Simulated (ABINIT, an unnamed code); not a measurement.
# How the form of the self-energy moves the gap of MgH2O2 (C2)

How much does the gap of MgH2O2 (C2) depend on the approximation to the self-energy?

Method: LDA and many-body steps on it, plane waves, in ABINIT 10.8.3.

## 1. The structure

Symmetry: C2, No. 5, monoclinic system. Conventional cell: a = 5.515 Å, b = 3.170 Å, c = 4.890 Å, α = 90.00°, β = 94.95°, γ = 90.00°. Nearest to Mg lie 6 O at 2.10 to 2.13 Å. H has 1 O at 0.97 Å nearest. Nearest to O lie 1 H at 0.97 Å and 3 Mg at 2.10 to 2.13 Å. Farther neighbours and most contacts between anions are not listed.

The cell and positions are those that the Materials Project relaxed with its own functionals (PBE, PBE+U or r2SCAN), kept fixed.

## 2. Empty states on the mesh, 4×4×2 mesh, 147 bands

This step: ABINIT 10.8.3; DFT, LDA, plane waves, norm-conserving pseudopotentials.

The sums over transitions need many empty states on a uniform mesh; this step solves for them.

Input file run.abi:

```
acell 3*1.0 Angstrom
rprim 
  2.757685000000 -1.585117000000 0.000000000000
  2.757685000000 1.585117000000 0.000000000000
  -0.421957000000 0.000000000000 4.872083000000
ntypat 3
znucl 12 1 8
natom 5
typat 1 2 2 3 3
xred 
  0.969525000000 0.030475000000 -0.000000000000
  0.192992000000 0.412424000000 0.592471000000
  0.587576000000 0.807008000000 0.407529000000
  0.283862000000 0.341340000000 0.784642000000
  0.658660000000 0.716138000000 0.215358000000
pp_dirpath "pseudos"
pseudos "Mg.upf, H.upf, O.upf"
ecut 38
ngkpt 4 4 2
nshiftk 1
shiftk 0 0 0
kptopt 1
chksymbreak 0
irdden 1
istwfk *1
nband 147
prtvol 0
optdriver 6
gwr_task "HDIAGO"
paral_kgb 0
occopt 1
indata_prefix "in"
outdata_prefix "out"
tmpdata_prefix "tmp"
```

Started as:

```sh
OMP_NUM_THREADS=1 mpirun -n 4 abinit run.abi > log
```

Log:

```text
.Version 10.8.3 of ABINIT. v10.8.2 released Aug 2026.

 Symmetries : space group C2 (#  5); Bravais mC (1-face-center monocl.)
[... echo of the input left out ...]
== DATASET  1 ==================================================================
-   mpi_nproc: 4, omp_nthreads: 1 (-1 if OMP is not activated)

--- !DatasetInfo
iteration_state: {dtset: 1, }
dimensions: {natom: 5, nkpt: 14, mband: 147, nsppol: 1, nspinor: 1, nspden: 1, mpw: 3246, }
cutoff_energies: {ecut:  38.0, pawecutdg:  -1.0, }
[...]
Direct band gap semiconductor
 Fundamental gap:     3.968 (eV)
   VBM:     0.279 (eV) at k: [ 0.0000E+00,  0.0000E+00,  0.0000E+00]
   CBM:     4.247 (eV) at k: [ 0.0000E+00,  0.0000E+00,  0.0000E+00]
 Direct gap:         3.968 (eV) at k: [ 0.0000E+00,  0.0000E+00,  0.0000E+00]

== END DATASET(S) ==============================================================
================================================================================

 -outvars: echo values of variables after computation  --------
           etotal      0.0000000000E+00
            nband         147
             nkpt          14
          spgroup           5
 [... the other variables as echoed above ...]

 Calculation completed.
```

Wall time 82 s (4 MPI ranks of Arm Neoverse V2, shared host); peak memory 2.5 GiB.

This step gave:

- gap: 3.968 eV
- k of the valence top: 0, 0, 0
- k of the conduction bottom: 0, 0, 0
- least direct gap: 3.968 eV
- k points computed: 14
- lowest point of the top converged band, above the valence top: 112.6773 eV

On this mesh the gap is 3.968 eV.

The density comes from a self-consistent run that is not shown.

## 3. Screening, 4×4×2 mesh, 63 bands, screening to 141.5 eV

The RPA dielectric matrix is built and inverted for each q.

This step: RPA screening on LDA, plane waves, norm-conserving pseudopotentials.

run.abi, as its differences from that of step 2:

```diff
@@ -23,10 +23,11 @@
 chksymbreak 0
-irdden 1
 istwfk *1
-nband 147
-prtvol 0
-optdriver 6
-gwr_task "HDIAGO"
-paral_kgb 0
 occopt 1
+irdwfk 1
+optdriver 3
+nband 63
+ecuteps 5.2
+inclvkb 2
+awtr 1
+symchi 1
 indata_prefix "in"
```

Log:

```text
.Version 10.8.3 of ABINIT. v10.8.2 released Aug 2026.

 Symmetries : space group C2 (#  5); Bravais mC (1-face-center monocl.)
[... echo of the input left out ...]
== DATASET  1 ==================================================================
-   mpi_nproc: 4, omp_nthreads: 1 (-1 if OMP is not activated)

--- !DatasetInfo
iteration_state: {dtset: 1, }
dimensions: {natom: 5, nkpt: 14, mband: 63, nsppol: 1, nspinor: 1, nspden: 1, mpw: 3246, }
cutoff_energies: {ecut:  38.0, pawecutdg:  -1.0, }
electrons: {nelect:   2.40000000E+01, charge:   0.00000000E+00, occopt:   1.00000000E+00, tsmear:   1.00000000E-02, }

 SCREENING: Calculation of the susceptibility and dielectric matrices

 Based on a program developped by R.W. Godby, V. Olevano, G. Onida, and L. Reining.
 Incorporated in ABINIT by V. Olevano, G.-M. Rignanese, and M. Torrent.
.Using double precision arithmetic ; gwpc =  8

[... cell and pseudopotentials left out ...]
--------------------------------------------------------------------------------

 ==== K-mesh for the wavefunctions ====
 Number of points in the irreducible wedge :    14
[... list of points left out ...]
 Together with  2 symmetry operations and time-reversal symmetry
 yields    32 points in the full Brillouin Zone.

 ==== Q-mesh for the screening function ====
 Number of points in the irreducible wedge :    14
[... list of points left out ...]
 Together with  2 symmetry operations and time-reversal symmetry
 yields    32 points in the full Brillouin Zone.

 setmesh: FFT mesh size selected  =    24x   24x   36
          total number of points  =        20736

 vcoul_init : cutoff-mode = AUXILIARY_FUNCTION
 q-points for optical limit:   1
     1)      0.000010    0.000020    0.000030

- screening: taking advantage of time-reversal symmetry
- Maximum band index for partially occupied states nbvw = 12
- Remaining bands to be divided among processors   nbcw = 51
- Number of bands treated by each node ~12

 Number of electrons calculated from density =   24.0000; Expected =   24.0000
 average of density, n =  0.083496
 r_s =    1.4193
 omega_plasma =   27.8732 [eV]

 calculating chi0 at frequencies [eV] :
  1    0.000000E+00    0.000000E+00
  2    0.000000E+00    2.787325E+01

--------------------------------------------------------------------------------
  q-point number  1        q = ( 0.000000, 0.000000, 0.000000) [r.l.u.]
--------------------------------------------------------------------------------
[... chi0 elements left out ...]
 For q-point:  0.000010 0.000020 0.000030
  dielectric constant =   2.5999
  dielectric constant without local fields =   2.8189

  Average fulfillment of the sum rule on Im[epsilon] for q-point    1 :     48.24  [%]
[... wings left out ...]
  q-point number  2        q = ( 0.250000, 0.000000, 0.000000) [r.l.u.]
--------------------------------------------------------------------------------
[... chi0 elements left out ...]
  Average fulfillment of the sum rule on Im[epsilon] for q-point    2 :     57.49  [%]

 [... 12 further q-points ...]
```

Wall time 19 s (4 MPI ranks); peak memory 0.85 GiB; 74 s of CPU time.

Numbers from this step:

* ε∞ with local fields, on this mesh, along the program's q direction: 2.600
* the same without local fields: 2.819
* plasma frequency: 27.87 eV
* plane waves in the screening matrix: 157

Local fields lower ε∞ by 8 %. On a Γ-centred mesh this coarse the value itself is usually too large, while a short band sum pulls it down.

## 4. G0W0, Godby-Needs plasmon pole

The self-energy is evaluated for the states that the input lists, and the levels follow from it, in one-shot runs by the linearised quasiparticle equation.

This step: G0W0 on LDA, plane waves, norm-conserving pseudopotentials.

run.abi, as its differences from that of step 3:

```diff
@@ -26,8 +26,15 @@
 irdwfk 1
-optdriver 3
+optdriver 4
 nband 63
+gwcalctyp 0
+ecutsigx 38
+symsigma 1
+nkptgw 1
+kptgw 
+  0.0000000000 0.0000000000 0.0000000000
+bdgw 
+  11 14
 ecuteps 5.2
-inclvkb 2
-awtr 1
-symchi 1
+irdscr 1
+ppmodel 1
 indata_prefix "in"
```

Log:

```text
.Version 10.8.3 of ABINIT. v10.8.2 released Aug 2026.

 Symmetries : space group C2 (#  5); Bravais mC (1-face-center monocl.)
[... echo of the input left out ...]
== DATASET  1 ==================================================================
-   mpi_nproc: 4, omp_nthreads: 1 (-1 if OMP is not activated)

--- !DatasetInfo
iteration_state: {dtset: 1, }
dimensions: {natom: 5, nkpt: 14, mband: 63, nsppol: 1, nspinor: 1, nspden: 1, mpw: 3246, }
cutoff_energies: {ecut:  38.0, pawecutdg:  -1.0, }
electrons: {nelect:   2.40000000E+01, charge:   0.00000000E+00, occopt:   1.00000000E+00, tsmear:   1.00000000E-02, }

 SIGMA: Calculation of the GW corrections

 Based on a program developped by R.W. Godby, V. Olevano, G. Onida, and L. Reining.
 Incorporated in ABINIT by V. Olevano, G.-M. Rignanese, and M. Torrent.
.Using double precision arithmetic ; gwpc =  8

[... cell and pseudopotentials left out ...]
--------------------------------------------------------------------------------

 ==== K-mesh for the wavefunctions ====
 Number of points in the irreducible wedge :    14
[... list of points left out ...]
 Together with  2 symmetry operations and time-reversal symmetry
 yields    32 points in the full Brillouin Zone.

 ==== Q-mesh for screening function ====
 Number of points in the irreducible wedge :    14
[... list of points left out ...]
 Together with  2 symmetry operations and time-reversal symmetry
 yields    32 points in the full Brillouin Zone.

 vcoul_init : cutoff-mode = AUXILIARY_FUNCTION
 q-points for optical limit:   1
     1)      0.000010    0.000020    0.000030
 setmesh: FFT mesh size selected  =    36x   36x   54
          total number of points  =        69984

 Number of electrons calculated from density =   24.0000; Expected =   24.0000
 average of density, n =  0.083496
 r_s =    1.4193
 omega_plasma =   27.8732 [eV]

 === KS Band Gaps ===
  >>>> For spin  1
   Minimum direct gap =   3.9678 [eV], located at k-point      :   0.0000  0.0000  0.0000
   Fundamental gap    =   3.9678 [eV], Top of valence bands at :   0.0000  0.0000  0.0000
                                       Bottom of conduction at :   0.0000  0.0000  0.0000
 SIGMA fundamental parameters:
 PLASMON POLE MODEL  1
 number of plane-waves for SigmaX                 3215
 number of plane-waves for SigmaC and W            157
 number of plane-waves for wavefunctions          3215
 number of bands                                    63
 number of independent spin polarizations            1
 number of spinorial components                      1
 number of k-points in IBZ                          14
 number of q-points in IBZ                          14
 number of symmetry operations                       2
 number of k-points in BZ                           32
 number of q-points in BZ                           32
 number of frequencies for dSigma/dE                 9
 frequency step for dSigma/dE [eV]                0.25
 number of omega for Sigma on real axis              0
 max omega for Sigma on real axis  [eV]           0.00
 zcut for avoiding poles [eV]                     0.10

 EPSILON^-1 parameters (SCR file):
 dimension of the eps^-1 matrix on file            157
 dimension of the eps^-1 matrix used               157
 number of plane-waves for wavefunctions          3215
 number of bands                                    63
 number of q-points in IBZ                          14
 number of frequencies                               2
 number of real frequencies                          1
 number of imag frequencies                          1

 matrix elements of self-energy operator (all in [eV])

 Perturbative Calculation

--- !SelfEnergy_ee
iteration_state: {dtset: 1, }
kpoint     : [   0.000,    0.000,    0.000, ]
spin       : 1
KS_gap     :    3.968
QP_gap     :    6.881
Delta_QP_KS:    2.913
data: !SigmaeeData |
     Band     E0 <VxcDFT>   SigX SigC(E0)      Z dSigC/dE  Sig(E)    E-E0       E
       11   0.244 -19.618 -25.623   4.344   0.805  -0.242 -20.955  -1.337  -1.092
       12   0.279 -19.664 -25.588   4.301   0.805  -0.243 -20.970  -1.306  -1.027
       13   4.247 -11.595  -6.750  -2.981   0.862  -0.160  -9.988   1.607   5.854
       14   8.714  -9.711  -4.378  -3.333   0.871  -0.148  -7.969   1.742  10.456

== END DATASET(S) ==============================================================
================================================================================

 -outvars: echo values of variables after computation  --------
           etotal      0.0000000000E+00
            nband          63
             nkpt          14
          spgroup           5
 [... the other variables as echoed above ...]

 Calculation completed.
```

The job ended after 3.1 s (4 MPI ranks; peak memory 0.58 GiB; 12 s of CPU time).

This step gave:

- G0W0 gap on the points computed: 6.881 eV
- starting gap on the mesh: 3.968 eV
- k of the valence top: 0, 0, 0
- k of the conduction bottom: 0, 0, 0
- Z at the valence top: 0.805
- Z at the conduction bottom: 0.862
- least direct G0W0 gap on the computed points: 6.881 eV

The gap on the mesh goes from 3.97 eV to 6.88 eV, a correction of +2.91 eV.

## 5. G0W0, von der Linden-Horsch plasmon pole

run.abi, as its differences from that of step 4:

```diff
@@ -38,3 +38,3 @@
 irdscr 1
-ppmodel 1
+ppmodel 3
 indata_prefix "in"
```

Log:

```text
.Version 10.8.3 of ABINIT. v10.8.2 released Aug 2026.

 Symmetries : space group C2 (#  5); Bravais mC (1-face-center monocl.)
[... echo of the input left out ...]
== DATASET  1 ==================================================================
-   mpi_nproc: 4, omp_nthreads: 1 (-1 if OMP is not activated)

--- !DatasetInfo
iteration_state: {dtset: 1, }
dimensions: {natom: 5, nkpt: 14, mband: 63, nsppol: 1, nspinor: 1, nspden: 1, mpw: 3246, }
cutoff_energies: {ecut:  38.0, pawecutdg:  -1.0, }
electrons: {nelect:   2.40000000E+01, charge:   0.00000000E+00, occopt:   1.00000000E+00, tsmear:   1.00000000E-02, }

 SIGMA: Calculation of the GW corrections

 Based on a program developped by R.W. Godby, V. Olevano, G. Onida, and L. Reining.
 Incorporated in ABINIT by V. Olevano, G.-M. Rignanese, and M. Torrent.
.Using double precision arithmetic ; gwpc =  8

[... cell and pseudopotentials left out ...]
--------------------------------------------------------------------------------

 ==== K-mesh for the wavefunctions ====
 Number of points in the irreducible wedge :    14
[... list of points left out ...]
 Together with  2 symmetry operations and time-reversal symmetry
 yields    32 points in the full Brillouin Zone.

 ==== Q-mesh for screening function ====
 Number of points in the irreducible wedge :    14
[... list of points left out ...]
 Together with  2 symmetry operations and time-reversal symmetry
 yields    32 points in the full Brillouin Zone.

 vcoul_init : cutoff-mode = AUXILIARY_FUNCTION
 q-points for optical limit:   1
     1)      0.000010    0.000020    0.000030
 setmesh: FFT mesh size selected  =    36x   36x   54
          total number of points  =        69984

 Number of electrons calculated from density =   24.0000; Expected =   24.0000
[...]
number of k-points in IBZ                          14
 number of q-points in IBZ                          14
 number of symmetry operations                       2
 number of k-points in BZ                           32
 number of q-points in BZ                           32
 number of frequencies for dSigma/dE                 9
 frequency step for dSigma/dE [eV]                0.25
 number of omega for Sigma on real axis              0
 max omega for Sigma on real axis  [eV]           0.00
 zcut for avoiding poles [eV]                     0.10

 EPSILON^-1 parameters (SCR file):
 dimension of the eps^-1 matrix on file            157
 dimension of the eps^-1 matrix used               157
 number of plane-waves for wavefunctions          3215
 number of bands                                    63
 number of q-points in IBZ                          14
 number of frequencies                               2
 number of real frequencies                          1
 number of imag frequencies                          1

 matrix elements of self-energy operator (all in [eV])

 Perturbative Calculation

--- !SelfEnergy_ee
iteration_state: {dtset: 1, }
kpoint     : [   0.000,    0.000,    0.000, ]
spin       : 1
KS_gap     :    3.968
QP_gap     :    7.026
Delta_QP_KS:    3.058
data: !SigmaeeData |
     Band     E0 <VxcDFT>   SigX SigC(E0)      Z dSigC/dE  Sig(E)    E-E0       E
       11   0.244 -19.618 -25.623   4.165   0.879  -0.137 -21.236  -1.617  -1.373
       12   0.279 -19.664 -25.588   4.123   0.879  -0.138 -21.247  -1.583  -1.303
       13   4.247 -11.595  -6.750  -3.231   0.914  -0.094 -10.119   1.476   5.723
       14   8.714  -9.711  -4.378  -3.614   0.923  -0.083  -8.124   1.587  10.301

== END DATASET(S) ==============================================================
================================================================================

 -outvars: echo values of variables after computation  --------
           etotal      0.0000000000E+00
            nband          63
             nkpt          14
          spgroup           5
 [... the other variables as echoed above ...]

 Calculation completed.
```

The job ended after 2.8 s (4 MPI ranks; peak memory 0.17 GiB).

This step gave:

| Item | Value |
| --- | --- |
| G0W0 gap on the points computed | 7.026 eV |
| starting gap on the mesh | 3.968 eV |
| k of the valence top | 0, 0, 0 |
| k of the conduction bottom | 0, 0, 0 |
| Z at the valence top | 0.879 |
| Z at the conduction bottom | 0.914 |
| least direct G0W0 gap on the computed points | 7.026 eV |

Against G0W0 in ABINIT (4×4×2 mesh, 63 bands, screening to 141.5 eV, Godby-Needs plasmon pole), the gap moves by +0.145 eV.

## 6. G0W0, Engel-Farid plasmon pole

run.abi, as its differences from that of step 5:

```diff
@@ -38,3 +38,3 @@
 irdscr 1
-ppmodel 3
+ppmodel 4
 indata_prefix "in"
```

Log:

```text
.Version 10.8.3 of ABINIT. v10.8.2 released Aug 2026.

 Symmetries : space group C2 (#  5); Bravais mC (1-face-center monocl.)
[... echo of the input left out ...]
== DATASET  1 ==================================================================
-   mpi_nproc: 4, omp_nthreads: 1 (-1 if OMP is not activated)

--- !DatasetInfo
iteration_state: {dtset: 1, }
dimensions: {natom: 5, nkpt: 14, mband: 63, nsppol: 1, nspinor: 1, nspden: 1, mpw: 3246, }
cutoff_energies: {ecut:  38.0, pawecutdg:  -1.0, }
[...]
12   0.279 -19.664 -25.588   4.215   0.822  -0.217 -21.069  -1.405  -1.126
       13   4.247 -11.595  -6.750  -3.070   0.874  -0.144 -10.044   1.551   5.798
       14   8.714  -9.711  -4.378  -3.426   0.883  -0.132  -8.027   1.684  10.398

== END DATASET(S) ==============================================================
================================================================================

 -outvars: echo values of variables after computation  --------
           etotal      0.0000000000E+00
            nband          63
             nkpt          14
          spgroup           5
 [... the other variables as echoed above ...]

 Calculation completed.
```

Elapsed: 2.8 s, on 4 MPI ranks; peak memory 0.17 GiB; 11 s of CPU time.

Numbers from this step:

| Item | Value |
| --- | --- |
| G0W0 gap on the points computed | 6.924 eV |
| starting gap on the mesh | 3.968 eV |
| k of the valence top | 0, 0, 0 |
| k of the conduction bottom | 0, 0, 0 |
| least direct G0W0 gap on the computed points | 6.924 eV |

Against G0W0 in ABINIT (4×4×2 mesh, 63 bands, screening to 141.5 eV, Godby-Needs plasmon pole), the gap moves by +0.043 eV.

## 7. One-shot COHSEX

This step: one-shot COHSEX on LDA, plane waves, norm-conserving pseudopotentials.

run.abi, as its differences from that of step 6:

```diff
@@ -28,3 +28,3 @@
 nband 63
-gwcalctyp 0
+gwcalctyp 7
 ecutsigx 38
@@ -38,3 +38,2 @@
 irdscr 1
-ppmodel 4
 indata_prefix "in"
```

Log:

```text
.Version 10.8.3 of ABINIT. v10.8.2 released Aug 2026.

 Symmetries : space group C2 (#  5); Bravais mC (1-face-center monocl.)
[... echo of the input left out ...]
== DATASET  1 ==================================================================
-   mpi_nproc: 4, omp_nthreads: 1 (-1 if OMP is not activated)

--- !DatasetInfo
iteration_state: {dtset: 1, }
dimensions: {natom: 5, nkpt: 14, mband: 63, nsppol: 1, nspinor: 1, nspden: 1, mpw: 3246, }
cutoff_energies: {ecut:  38.0, pawecutdg:  -1.0, }
[...]
12   0.279 -19.664 -25.588   2.098   1.000   0.000 -23.490  -3.826  -3.547
       13   4.247 -11.595  -6.750  -4.072   1.000   0.000 -10.823   0.772   5.019
       14   8.714  -9.711  -4.378  -4.387   1.000   0.000  -8.765   0.946   9.660

== END DATASET(S) ==============================================================
================================================================================

 -outvars: echo values of variables after computation  --------
           etotal      0.0000000000E+00
            nband          63
             nkpt          14
          spgroup           5
 [... the other variables as echoed above ...]

 Calculation completed.
```

Run time: 2.1 s. Hardware: 4 MPI ranks; peak memory 0.15 GiB; 8.2 s of CPU time.

Numbers from this step:

* quasiparticle gap on the points computed: 8.566 eV
* starting gap on the mesh: 3.968 eV
* k of the valence top: 0, 0, 0
* k of the conduction bottom: 0, 0, 0
* least direct quasiparticle gap on the computed points: 8.566 eV

Against G0W0 in ABINIT (4×4×2 mesh, 63 bands, screening to 141.5 eV, Godby-Needs plasmon pole), the gap moves by +1.685 eV.

(Continued in part 2 of 2.)

[Paths, hosts, dates, memory and timing lines, banners, echoed tables and standing remarks are left out of the program output.]

[Logs are printed without paths, hosts, clocks, repeated set-up lines and the standing remarks that a program may print on its own settings, such as how far it seeks lower states.]

[Runs of the session that timed out or met a known fault of the program may be left out.]

[Hosts, paths, dates, database ids (printed as entryN), source tags and the programs' standing remarks are cut or masked in the printed files.]

[G0W0 gaps are taken among the corrected bands and points alone; a level outside them can change the order at an edge.]

[Where the unnamed code stands beside ABINIT at settings called matched, ABINIT's density can come from a denser mesh and the files from another edition; pairs whose starting gaps differed by over 0.03 eV were left out, so agreement reads better than it is.]
